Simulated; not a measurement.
# Dielectric function and optical constants of SiC (Moissanite 3C), part 2 of 2

Aim: the dielectric function of SiC (Moissanite 3C), and the optical constants that follow from it.

DFT, PBE, plane-wave PAW, default files, scalar-relativistic, independent-particle optical response without local fields.

So far. Step 2 (Ground state and bands): There is a gap, 1.36 eV on the path, so no carriers' term is needed. The cell is left with a pressure of 3.3 GPa, as it stands unrelaxed at this level.

### Step 3. Spectrum (continued)

From ε follow the optical constants at some laser and lamp lines:

```tsv
wavelength (nm)	n	k	R (%)	1/α
1064	2.71	0.000	21.3	over 1 mm
800	2.74	0.000	21.6	over 1 mm
532	2.82	0.000	22.6	over 1 mm
450	2.88	0.000	23.4	over 1 mm
405	2.93	0.000	24.2	over 1 mm
365	3.01	0.000	25.1	over 1 mm
193	4.56	1.738	46.2	8.8 nm
```

Rows near the edge hang on the gap, which this functional as a rule makes too small, and phonon-assisted absorption is left out.

A film 1 µm thick would pass 63 % of daylight and look colourless, dimmed by reflection in transmission (x = 0.315, y = 0.331).

The f-sum over the summed bands holds 6.8 of the cell's 8 electrons outside the frozen cores. Up to 20 eV the strength has a mean oscillator energy of 8.2 eV, close to the main peak.

### Step 4. Static response with local fields

Perturbation theory gives the static response with local fields and the functional's kernel, and it needs no empty bands.

This step: DFT, PBE, plane-wave PAW, default files, scalar-relativistic, static field response by perturbation theory with local fields.

input.yaml reads:

```yaml
crystal:
  lattice:
    - [0.0, 2.179, 2.179]
    - [2.179, 0.0, 2.179]
    - [2.179, 2.179, 0.0]
  atoms:
    - { symbol: Si, position: [0.0, 0.0, 0.0] }
    - { symbol: C, position: [0.75, 0.75, 0.75] }
kpoints:
  mp_grid: { grid: [9, 9, 9] }
scf:
  occupations: { method: fixed }
hamiltonian:
  xc: pbe
  pseudopotentials: { kind: paw }
dielectric: {}
```

Launch:

```
> dft run input.yaml --threads 4 --pin off --max-ram 8192MiB --backend cpu --events-out ev --progress --plain --runs-dir out
```

Numbers of over 12 decimals in the logs are rounded to 6 here.

Log:

```text
[...]
Crystal: 2 atoms, lattice volume = 20.692 Å³
Basis set: ecut = 420 eV, 411 PW (Γ), exchange–correlation on 48×48×48 points (8 copies of the dense FFT grid, shifted against one another)
Bands: 8, of which v1, the nominal top of the filled ones, is band 4 counted from 1 (3 counted from 0)
Symmetry: 24 space group operations
k-points: 125 of 729 (irreducible under 4 space group operations, time reversal used)
[...]
SCF iter   1: F=—  HF=-887.156695 eV  |F-HF|=—  |Δ(HF+E_count)|=         —  Δρ=2.23e-3  dr2=1.05e-3  ethr=1.77e-3  ⟨swp⟩=4.9  Hψ=7065  notcnv=0  defer=205
[...]
SCF iter   6: F=-887.156682 eV  HF=-887.156682 eV  |F-HF|=2.94e-11  |Δ(HF+E_count)|=   1.36e-9  Δρ=4.55e-7  dr2=3.24e-11  ethr=1.25e-12  ⟨swp⟩=3.9  Hψ=3959  notcnv=0
SCF 1 converged in 6 iterations: F = -887.156682 eV  dr2 = 3.24e-11
[...]
DFPT response loops at Γ: preconditioner auto → none (the input reference at scf.mixing.eps_inf says where Resta's filter doesn't serve); β = 0.50; Broyden in place of MSR1
── the response to a field inside a basis, on 10×10×10 k-points: an SCF that follows is theirs, and a resumed run solves both again ──
Bands: 5, of which v1, the nominal top of the filled ones, is band 4 counted from 1 (3 counted from 0)
k-points: 110 of 1000 (irreducible under 6 space group operations, time reversal used)
[...]
Eigensolver: Dense (110 Hₖ)
SCF iter   1: F=—  HF=-887.158208 eV  |F-HF|=—  |Δ(HF+E_count)|=         —  Δρ=3.72e-4  dr2=4.07e-6  ethr=1.00e-1
[...]
SCF iter   4: F=-887.158215 eV  HF=-887.158215 eV  |F-HF|=4.53e-10  |Δ(HF+E_count)|=   4.52e-8  Δρ=3.60e-6  dr2=8.81e-10  ethr=2.10e-9
SCF 1 converged in 4 iterations: F = -887.158215 eV  dr2 = 8.81e-10
[...]
SCF converged after 6 iterations
Free energy (F): -887.156682 eV
[...]
Internal energy: -887.156682 eV  (E = F + TS)
E sigma→0 (E₀):  -887.156682 eV
Fermi energy:    9.479883 eV
[...]
--- Band table (eV; the first three rows and the last of 125) ---
[...]
--- Dielectric response (ions clamped): 3 representative field directions + reference, inside a basis on a mesh of 1000 k-points (Σ response iterations 12) ---
  ε∞ (high-frequency dielectric tensor):
        6.960811     0.000000     0.000000
        0.000000     6.960811     0.000000
        0.000000     0.000000     6.960811
  Born effective charges Z* (e; rows j = field, columns β = displacement):
    site 0:
         2.71294    0.00000   -0.00000
        -0.00000    2.71294    0.00000
         0.00000    0.00000    2.71294
    site 1:
        -2.71294   -0.00000    0.00000
         0.00000   -2.71294   -0.00000
        -0.00000   -0.00000   -2.71294
  Z* charge neutrality: 9.196e-4 e pre-enforcement
  solved inside a basis spanned on kpoints, on 10×10×10 k-points, its susceptibility summed on 14×14×14: ε∞ is read to err by 2.0e-2, Z* by 9.5e-3 e (field_mesh: kpoints solves on kpoints); Z* is corrected for what the basis lacks
```

Elapsed: 3.8 s, on 4 threads of Intel Xeon Platinum 8488C (Sapphire Rapids), shared host; peak memory 0.44 GiB.

This step gave:

* electronic dielectric constant ε∞, mean over x, y and z (by symmetry where fewer were run): 6.961

ε∞ with local fields:

```
6.96 0.00 0.00
0.00 6.96 0.00
0.00 0.00 6.96
```

Diagonal elements. Born, by row:

```tsv
atom	Z*xx (e)	Z*yy (e)	Z*zz (e)
Si1	2.713	2.713	2.713
C2	-2.713	-2.713	-2.713
```

Mean Born charges are Si +2.71 and C -2.71, against formal valences of +4 and -4. They fall short of the ionic values, as in covalent bonds.

### Step 5. Outcome

- gap on the path: 1.36 eV
- least direct gap on the path: 4.55 eV
- electronic dielectric constant ε∞, mean over x, y and z (by symmetry where fewer were run) (independent particles): 7.19
- absorption onset, first axis (α over 10⁴ cm⁻¹, or the direct gap if that lies higher): 4.55 eV
- main peak of Im epsilon, first axis: 6.87 eV
- electronic dielectric constant ε∞, mean over x, y and z (by symmetry where fewer were run) (static response with local fields): 6.96

At this level (PBE, independent particles) SiC has ε∞ = 7.19 (6.96 with local fields) and n = 2.70 at 1550 nm; absorption sets in near 4.5 eV, and Im ε peaks at 6.9 eV. The gap is indirect (1.36 eV), so absorption without phonons can begin only at the direct gap of 4.55 eV. Lines 0.1 eV wide carry a tail of absorption under the direct gap, past the threshold already at 4.48 eV. Absorption passes 10⁴ cm⁻¹ from the direct gap on, 4.55 eV, in the ultraviolet, so the visible is passed, but for phonon-assisted absorption over the indirect gap, which is left out. Distinct maxima of Im ε, read by a parabola through the highest points, lie at 6.87 eV (27) and 8.17 eV (17). The f-sum over the summed bands holds 6.8 of the cell's 8 electrons outside the frozen cores. Up to 20 eV the strength has a mean oscillator energy of 8.2 eV, close to the main peak. A film 1 µm thick would pass 63 % of daylight and look colourless, dimmed by reflection in transmission (x = 0.315, y = 0.331). With local fields and the functional's kernel the static response is 6.96 against 7.19 for independent particles (-3 %). In the base spectrum excitons and phonon-assisted transitions are missing, and so are local fields; PBE gaps are as a rule too small, which pulls the onset down and ε∞ up. In the base run ε includes the program's bounded estimate of what the bands above those summed add.

Calculation against experiment:

| quantity | measured | PBE, no local fields | PBE, local fields |
| --- | --- | --- | --- |
| ε∞ (mean of the tensor) | 6.49 | 7.19 (+10.9 %) | 6.96 (+7.3 %) |

Measured values from arxiv:astro-ph/9903031 (1999).

Verdict: The ε∞ is off by +10.9 % at PBE, no local fields: fair agreement. Of the levels listed, nearest comes PBE, local fields (+7.3 %). The grades are ours: good and fair within 7 and 18 % for the ε∞. No cell relaxation is part of this session.

[Logs are printed without paths, hosts, clocks, repeated set-up lines and the standing remarks that a program may print on its own settings, such as how far it seeks lower states.]

[Hosts, paths, dates, database ids (printed as entryN), source tags and the programs' standing remarks are cut or masked in the printed files.]
